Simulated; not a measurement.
**V_O (0) in a 72-atom cell of SiO2 (P3_221)**

One charge state (0) of a vacancy in SiO2 (P3_221), run in a cell of 72 host atoms with 1 O taken out.

Method: plane-wave PAW DFT, PBEsol; relaxation and single points of a defect supercell.

**1. Starting point**

The cell holds 71 atoms: 24 Si and 47 O. Cell: a = 9.896 Å, b = 9.896 Å, c = 10.882 Å, α = 90.0°, β = 90.0°, γ = 120.0°. It derives from SiO2 (space group P3_221). Nearest the centre at fractional (0.294, 0.427, 0.441): Si10 at 1.62 Å, Si20 at 1.62 Å, O16 at 2.63 Å, O24 at 2.64 Å, O6 at 2.64 Å, O26 at 2.65 Å, O4 at 2.67 Å, O14 at 2.67 Å.

Coordinates:

```xyz
71
Lattice="9.8965 0.0000 0.0000 -4.9482 8.5706 0.0000 0.0000 0.0000 10.8825" Properties=species:S:1:pos:R:3 pbc="T T T"
Si   -1.1635    2.0152    1.8137
Si    1.3106    2.2701    0.0000
Si    2.3270    0.0000    3.6275
O    -1.0939    3.1405    2.9817
O     0.3013    1.7677    1.1679
O     1.3802    1.1448    4.2733
O     2.7754    2.5176    0.6458
O     3.2668    0.6229    2.4595
Si   -1.1635    2.0152    7.2550
Si    1.3106    2.2701    5.4412
Si    2.3270    0.0000    9.0687
O    -1.0939    3.1405    8.4229
O     0.7926    3.6624   10.2367
O     0.3013    1.7677    6.6092
O     1.3802    1.1448    9.7145
O     2.7754    2.5176    6.0870
O     3.2668    0.6229    7.9008
Si   -3.6376    6.3005    1.8137
Si   -1.1635    6.5554    0.0000
Si   -0.1471    4.2853    3.6275
O    -3.5680    7.4258    2.9817
O    -1.6815    7.9477    4.7954
O    -2.1728    6.0530    1.1679
O    -1.0939    5.4301    4.2733
O     0.3013    6.8029    0.6458
O     0.7926    4.9082    2.4595
Si   -3.6376    6.3005    7.2550
Si   -1.1635    6.5554    5.4412
Si   -0.1471    4.2853    9.0687
O    -3.5680    7.4258    8.4229
O    -1.6815    7.9477   10.2367
O    -2.1728    6.0530    6.6092
O    -1.0939    5.4301    9.7145
O     0.3013    6.8029    6.0870
O     0.7926    4.9082    7.9008
Si    3.7848    2.0152    1.8137
Si    6.2589    2.2701    0.0000
Si    7.2752    0.0000    3.6275
O     3.8543    3.1405    2.9817
O     5.7409    3.6624    4.7954
O     5.2495    1.7677    1.1679
O     6.3284    1.1448    4.2733
O     7.7236    2.5176    0.6458
O     8.2150    0.6229    2.4595
Si    3.7848    2.0152    7.2550
Si    6.2589    2.2701    5.4412
Si    7.2752    0.0000    9.0687
O     3.8543    3.1405    8.4229
O     5.7409    3.6624   10.2367
O     5.2495    1.7677    6.6092
O     6.3284    1.1448    9.7145
O     7.7236    2.5176    6.0870
O     8.2150    0.6229    7.9008
Si    1.3106    6.3005    1.8137
Si    3.7848    6.5554    0.0000
Si    4.8011    4.2853    3.6275
O     1.3802    7.4258    2.9817
O     3.2668    7.9477    4.7954
O     2.7754    6.0530    1.1679
O     3.8543    5.4301    4.2733
O     5.2495    6.8029    0.6458
O     5.7409    4.9082    2.4595
Si    1.3106    6.3005    7.2550
Si    3.7848    6.5554    5.4412
Si    4.8011    4.2853    9.0687
O     1.3802    7.4258    8.4229
O     3.2668    7.9477   10.2367
O     2.7754    6.0530    6.6092
O     3.8543    5.4301    9.7145
O     5.2495    6.8029    6.0870
O     5.7409    4.9082    7.9008
```

Known beforehand: the electronic dielectric constant, (2.49, 2.49, 2.52), and the static one, (4.63, 4.63, 4.85), computed on the host (DFPT, PBEsol).

The cell's shortest repeat is 9.9 Å.

**2. Relaxing the atoms, PBEsol**

Each atom starts 0.05 Å or so off its site in a random direction. Forces are taken at one point at (¼, ¼, ¼).

Input file q0.relax/input.yaml:

```yaml
crystal:
  lattice:
    - [4.94823701, 0.0, 0.0]
    - [-2.4741185, 4.28529895, 0.0]
    - [0.0, 0.0, 5.44124108]
  atoms:
    - { symbol: Si, position: [0.0, 0.47026278, 0.33333333] }
    - { symbol: Si, position: [0.52973722, 0.52973722, 0.0] }
    - { symbol: Si, position: [0.47026278, 0.0, 0.66666667] }
    - { symbol: O, position: [0.14535761, 0.73286517, 0.54798097] }
    - { symbol: O, position: [0.58750755, 0.85464239, 0.8813143] }
    - { symbol: O, position: [0.26713483, 0.41249245, 0.21464764] }
    - { symbol: O, position: [0.41249245, 0.26713483, 0.78535236] }
    - { symbol: O, position: [0.85464239, 0.58750755, 0.1186857] }
    - { symbol: O, position: [0.73286517, 0.14535761, 0.45201903] }
  supercell: [2, 2, 2]
  defects: [{ vacancy: 4 }]
basis:
  ecutwfc: 420
  xc_grid: 2
hamiltonian:
  xc: pbesol
  pseudopotentials: { kind: paw, paw: { folder: soft_1 }, xc_functional: pbe }
kpoints:
  mp_grid: { grid: [1, 1, 1], shift: [0.25, 0.25, 0.25] }
scf:
  occupations: { method: fixed }
  max_iter: 100
output:
  forces: true
  charged_corrections: { epsilon: [2.49, 2.49, 2.52], static_epsilon: [4.63, 4.63, 4.85] }
relax:
  f_tol: 0.02
  max_steps: 80
  random_displacement: { amplitude: 0.05, seed: 6569 }
checkpoint:
  write: "../q0.relax.run"
  compress: false
  write_wavefunctions: true
  write_every: 100000
```

Run with:

```bash
$ dft run input.yaml --threads 4 --pin off --max-ram 7536MiB --backend cpu --events-out ev --progress --plain --runs-dir out
```

Numbers of over 12 decimals in the logs are rounded to 6 here.

The log of the run:

```text
[... repeated set-up lines and file paths are left out, and long positions are rounded to six places ...]
Engine: dft, aarch64-unknown-linux-gnu
Pseudopotentials: kind: paw
Pseudopotential: Si, paw, valence charge 4, recommended cutoff 420 eV (normal), soft_1/Si.paw
Pseudopotential: O, paw, valence charge 6, recommended cutoff 420 eV (normal), soft_1/O.paw
Functional definition: PBEsol
  exchange = pbesol_x
  correlation = pbesol_c
Crystal: 71 atoms, lattice volume = 923.038 Å³
Basis set: ecut = 420 eV, 18049 PW (Γ), exchange–correlation on 144×144×150 points (8 copies of the dense FFT grid, shifted against one another)
Bands: 260, of which v1, the nominal top of the filled ones, is band 189 counted from 1 (188 counted from 0)
Symmetry: 1 space group operations
k-points: 1
Non-local potential: Si, projectors of the file, l = 0: 2, l = 1: 2, l = 2: 1
Non-local potential: O, projectors of the file, l = 0: 2, l = 1: 2, l = 2: 1
PAW form: soft (Blöchl's): semilocal exchange-correlation on the pseudo side does not see the compensation charge
PAW frozen core: Si, regenerated for the run's functional, and the local potential with it (the file was generated under x = pbe(κ = 0.804, μ = 0.219515), c = pbe(β = 0.066725))
PAW frozen core: O, regenerated for the run's functional, and the local potential with it (the file was generated under x = pbe(κ = 0.804, μ = 0.219515), c = pbe(β = 0.066725))
PAW one-centre angular grid: Si, 110 points (default); XC on 64 Gauss nodes
PAW one-centre angular grid: O, 110 points (default); XC on 64 Gauss nodes
Initial density: superposition of atomic densities (chi_scale 0.1, normalization cell, long waves kept (reshape's long-wave potential 0.19 eV rms))
Initial wavefunctions: pseudopotential atomic-orbital guess
Functional: x = pbesol(κ = 0.804, μ = 0.123457), c = pbesol(β = 0.046)
SCF iter   1: F=—  HF=-41385.471021 eV  |F-HF|=—  |Δ(HF+E_count)|=         —  Δρ=1.20e-1  dr2=1.21e2  ethr=3.10e-3  ⟨swp⟩=5.0  Hψ=857  notcnv=0  defer=69
preconditioner: auto → Resta (q_TF=auto, 2.351 Å⁻¹)  ε∞=2.8  [insulator: Δε(μ)=3.855 eV  Ē_g=17.666 eV  n_scr=212 (ndim 8)  ℏωp=23.8 eV  f_vac=0.005  ε∞_Penn≈2.8]
SCF iter   2: F=—  HF=-41352.837478 eV  |F-HF|=—  |Δ(HF+E_count)|=    3.26e1  Δρ=4.25e-2  dr2=7.07e0  ethr=3.10e-3  ⟨swp⟩=4.0  Hψ=612  notcnv=0  defer=68
SCF iter   3: F=—  HF=-41351.932438 eV  |F-HF|=—  |Δ(HF+E_count)|=   9.05e-1  Δρ=2.07e-2  dr2=2.20e0  ethr=1.87e-3  ⟨swp⟩=2.0  Hψ=270  notcnv=0  defer=69
SCF iter   4: F=—  HF=-41351.891430 eV  |F-HF|=—  |Δ(HF+E_count)|=   4.10e-2  Δρ=2.89e-3  dr2=5.87e-2  ethr=5.81e-4  ⟨swp⟩=3.0  Hψ=389  notcnv=0  defer=69
SCF iter   5: F=—  HF=-41351.907846 eV  |F-HF|=—  |Δ(HF+E_count)|=   1.64e-2  Δρ=1.37e-3  dr2=1.31e-2  ethr=1.55e-5  ⟨swp⟩=3.0  Hψ=444  notcnv=0  defer=69
SCF iter   6: F=—  HF=-41351.917199 eV  |F-HF|=—  |Δ(HF+E_count)|=   9.35e-3  Δρ=3.57e-4  dr2=1.20e-3  ethr=3.47e-6  ⟨swp⟩=3.0  Hψ=366  notcnv=0  defer=69
SCF iter   7: F=—  HF=-41351.917887 eV  |F-HF|=—  |Δ(HF+E_count)|=   6.88e-4  Δρ=1.45e-4  dr2=1.82e-4  ethr=3.18e-7  ⟨swp⟩=2.0  Hψ=389  notcnv=0  defer=69
SCF iter   8: F=—  HF=-41351.917998 eV  |F-HF|=—  |Δ(HF+E_count)|=   1.11e-4  Δρ=5.70e-5  dr2=2.61e-5  ethr=4.82e-8  ⟨swp⟩=2.0  Hψ=384  notcnv=0  defer=69
SCF iter   9: F=-41351.918020 eV  HF=-41351.918019 eV  |F-HF|=8.50e-7  |Δ(HF+E_count)|=   2.06e-5  Δρ=1.11e-5  dr2=9.62e-7  ethr=2.65e-9  ⟨swp⟩=5.0  Hψ=832  notcnv=0
SCF 1 converged in 9 iterations: F = -41351.918020 eV  dr2 = 9.62e-7
  greatest PAW one-centre occupation: 0.864 electrons in one spin orbital (limit 2), on the O atom at site 23 (counted from 0), in its partial waves of l = 0
relax step   1: F+E_penalty+E_count = -41351.91801975 eV  Δ(F+E_penalty+E_count) = +0.000e0 eV  max|allowed force component| = 3.787e0 eV/Å  Δτ_max = 0.0000 Å  (9 SCF iters, dr2 threshold 1.00e-5 eV, accepted)
[... the SCF cycles and remarks between the steps are left out from here to the last step ...]
relax step   2: F+E_penalty+E_count = -41353.90610688 eV  Δ(F+E_penalty+E_count) = -1.988e0 eV  max|allowed force component| = 2.234e0 eV/Å  Δτ_max = 0.1948 Å  (6 SCF iters, dr2 threshold 1.00e-4 eV, accepted)
relax step   3: F+E_penalty+E_count = -41355.20594712 eV  Δ(F+E_penalty+E_count) = -1.300e0 eV  max|allowed force component| = 1.250e0 eV/Å  Δτ_max = 0.2000 Å  (6 SCF iters, dr2 threshold 1.00e-4 eV, accepted)
relax step   4: F+E_penalty+E_count = -41355.37203038 eV  Δ(F+E_penalty+E_count) = -1.661e-1 eV  max|allowed force component| = 5.214e-1 eV/Å  Δτ_max = 0.1390 Å  (6 SCF iters, dr2 threshold 1.00e-4 eV, accepted)
relax step   5: F+E_penalty+E_count = -41355.39270501 eV  Δ(F+E_penalty+E_count) = -2.067e-2 eV  max|allowed force component| = 1.067e-1 eV/Å  Δτ_max = 0.0261 Å  (4 SCF iters, dr2 threshold 4.73e-5 eV, accepted)
relax step   6: F+E_penalty+E_count = -41355.40333155 eV  Δ(F+E_penalty+E_count) = -1.063e-2 eV  max|allowed force component| = 9.320e-2 eV/Å  Δτ_max = 0.0740 Å  (7 SCF iters, dr2 threshold 7.11e-7 eV, accepted)
relax step   7: F+E_penalty+E_count = -41355.40590772 eV  Δ(F+E_penalty+E_count) = -2.576e-3 eV  max|allowed force component| = 1.217e-2 eV/Å  Δτ_max = 0.0175 Å  (6 SCF iters, dr2 threshold 5.43e-7 eV, accepted)
iter 1 solved again at ethr=6.67e-11 eV; its pass at ethr=3.10e-3 eV (dr2=2.52e-7 eV) is discarded
SCF iter   1: F=—  HF=-41355.406012 eV  |F-HF|=—  |Δ(HF+E_count)|=         —  Δρ=5.78e-6  dr2=2.52e-7  ethr=6.67e-11  ⟨swp⟩=1.0  Hψ=593  notcnv=0  defer=67
SCF iter   2: F=—  HF=-41355.405908 eV  |F-HF|=—  |Δ(HF+E_count)|=   1.04e-4  Δρ=2.17e-6  dr2=4.81e-8  ethr=2.65e-11  ⟨swp⟩=3.0  Hψ=975  notcnv=0
SCF iter   3: F=-41355.405908 eV  HF=-41355.405908 eV  |F-HF|=2.89e-8  |Δ(HF+E_count)|=   3.79e-8  Δρ=1.20e-6  dr2=1.89e-8  ethr=1.27e-11  ⟨swp⟩=2.0  Hψ=741  notcnv=0
SCF 8 converged in 3 iterations: F = -41355.405908 eV  dr2 = 1.89e-8
relax step   8: F+E_penalty+E_count = -41355.40590783 eV  Δ(F+E_penalty+E_count) = -1.089e-7 eV  max|allowed force component| = 1.223e-2 eV/Å  Δτ_max = 0.0000 Å  (3 SCF iters, accepted)
NSCF: frozen V_eff on 1 k-points
the band table was solved once a step of the walk had ended and its energy, with any forces and stress, was formed, with the checks that follow a solve (1434 applications of the Hamiltonian). They found nothing against the state; [...]
SCF converged after 3 iterations
Free energy (F): -41355.405908 eV
Harris-Foulkes:  -41355.405908 eV  (|F-HF|=2.89e-8)
Internal energy: -41355.405908 eV  (E = F + TS)
E sigma→0 (E₀):  -41355.405908 eV
Fermi energy:    2.636908 eV
--- Per-component energies (eV) ---
  E_band       = -1721.851420
  E_kinetic    = 9115.403965
  E_local      = -23313.135184  (includes V_loc(G=0)·N_el)
  E_nonlocal   = 3006.742376
  E_hartree    = 8524.763019
  E_xc         = -4686.338979
  E_vxc        = -5439.119133  (∫ρ·V_xc dr)
  E_paw        = -19376.875746  (= ΣΔE_a)
  E_vpaw       = -2141.310227  (= ΣTr[D̂ρ^β])
  E_aug_tail   = 0.039241  (compensation charges beyond the density's cutoff)
  E_ewald      = -14628.420588
  E_core_change = 2.415989  (= ΣΔE_core)
  E_smearing   = -0.000000  (= −TS)
  E_closure    = 0.000000  (closes the sum)
  Σ components = -41355.405908   (vs F -41355.405908, Δ=0.00e0)
--- Forces (eV/Å), atoms counted from 1 ---
  atom   1  Si     0.00225195     0.00344340    -0.00190434
  atom   2  Si     0.00114025    -0.00179521    -0.00099667
  [... 1 atom left out ...]
  atom   4  O     -0.00660891    -0.00339899    -0.00665065
  [... 1 atom left out ...]
  atom   6  O     -0.00193489    -0.00181699     0.00041114
  [... 3 atoms left out ...]
  atom  10  Si     0.01222979     0.00858610    -0.00577045
  [... 3 atoms left out ...]
  atom  14  O      0.00050089    -0.00033055    -0.00026646
  [... 1 atom left out ...]
  atom  16  O     -0.00716835     0.00380247    -0.00493712
  [... 3 atoms left out ...]
  atom  20  Si     0.00114923    -0.00251880     0.00587096
  [... 3 atoms left out ...]
  atom  24  O      0.00619923    -0.00646165     0.00462942
  [... 1 atom left out ...]
  atom  26  O     -0.00028578    -0.00720900     0.00393180
  [... 8 atoms left out ...]
  atom  35  O      0.00082830    -0.00048357    -0.00037324
  [... 16 atoms left out ...]
  atom  52  O     -0.00188257    -0.00066200     0.00127974
  [... 19 atoms left out ...]
  max |Σ_I F_I| component: 3.48e-5 eV/Å
--- Band table (eV) ---
  k-point 0: bands = ["-16.8920", "-16.7449", "-16.7280", "-16.6819", [... 252 left out ...] "13.8326", "13.8447", "13.8732", "13.9031"]
--- Relaxed structure (8 steps of the walk, 8 accepted, 0 SCFs on fresh bases) ---
  F+E_penalty+E_count = -41355.40590783 eV   max|allowed force component| = 1.223e-2 eV/Å
  atoms:
    - { symbol: Si, position: [-0.000932, 0.235040, 0.168362] }
    - { symbol: Si, position: [0.261381, 0.259516, -0.000429] }
    [... 1 atom left out ...]
    - { symbol: O, position: [0.078659, 0.356970, 0.281346] }
    [... 1 atom left out ...]
    - { symbol: O, position: [0.218056, 0.128292, 0.394728] }
    [... 3 atoms left out ...]
    - { symbol: Si, position: [0.263804, 0.279017, 0.482388] }
    [... 3 atoms left out ...]
    - { symbol: O, position: [0.126905, 0.220458, 0.586724] }
    [... 1 atom left out ...]
    - { symbol: O, position: [0.422324, 0.318506, 0.558934] }
    [... 3 atoms left out ...]
    - { symbol: Si, position: [0.246228, 0.468421, 0.349392] }
    [... 3 atoms left out ...]
    - { symbol: O, position: [0.223019, 0.598950, 0.422421] }
    [... 1 atom left out ...]
    - { symbol: O, position: [0.377212, 0.558428, 0.241315] }
    [... 8 atoms left out ...]
    - { symbol: O, position: [0.371707, 0.577230, 0.726620] }
    [... 16 atoms left out ...]
    - { symbol: O, position: [0.909535, 0.294404, 0.567529] }
    [... 19 atoms left out ...]
```

Elapsed: 87 s, on 4 threads of Arm Neoverse V1, shared host; peak memory 1.6 GiB; 5.4 min of CPU time.

Relaxation path:

```tsv
step	energy less that of the first step (eV)	largest force component (eV/Å)
1	0.0000	3.7871
2	-1.9881	2.2338
3	-3.2879	1.2499
4	-3.4540	0.5214
5	-3.4747	0.1067
6	-3.4853	0.0932
7	-3.4879	0.0122
8	-3.4879	0.0122
```

The atoms that moved most (Å, from the sites as typed, ahead of the random displacement, the mean shift of all atoms taken out):

```tsv
atom	dx	dy	dz	length
O24	0.337	-0.288	0.326	0.550
Si20	0.265	-0.262	0.177	0.413
O22	0.056	-0.242	-0.164	0.298
O14	-0.137	0.130	-0.222	0.291
O16	-0.173	0.221	-0.002	0.280
O26	0.177	-0.114	0.169	0.269
O50	-0.212	0.022	-0.132	0.251
Si10	-0.081	0.130	-0.189	0.243
```

The largest force component ends at 0.0122 eV/Å, within the tolerance of 0.02 eV/Å. The energy fell by 3.49 eV, counted from the randomly displaced start.

The atoms nearest to the centre after the run:

```tsv
atom	distance (Å)
Si20	1.251
Si10	1.419
O24	2.146
O16	2.409
O26	2.450
O14	2.463
O4	2.557
O6	2.711
```

Among the atoms that came to bonding distance: Si10–Si20 2.44 Å (from 3.08).

(Continued in part 2 of 2.)

[Logs are printed without paths, hosts, clocks, repeated set-up lines and the standing remarks that a program may print on its own settings, such as how far it seeks lower states.]

[Hosts, paths, dates, database ids (printed as entryN), source tags and the programs' standing remarks are cut or masked in the printed files.]

[A defect's name tells the site on which it was built; relaxed atoms can leave that site.]

[For some hosts the program warned that the k-mesh of the response run may be too coarse for force constants and the static dielectric constant; such warnings are not shown here.]
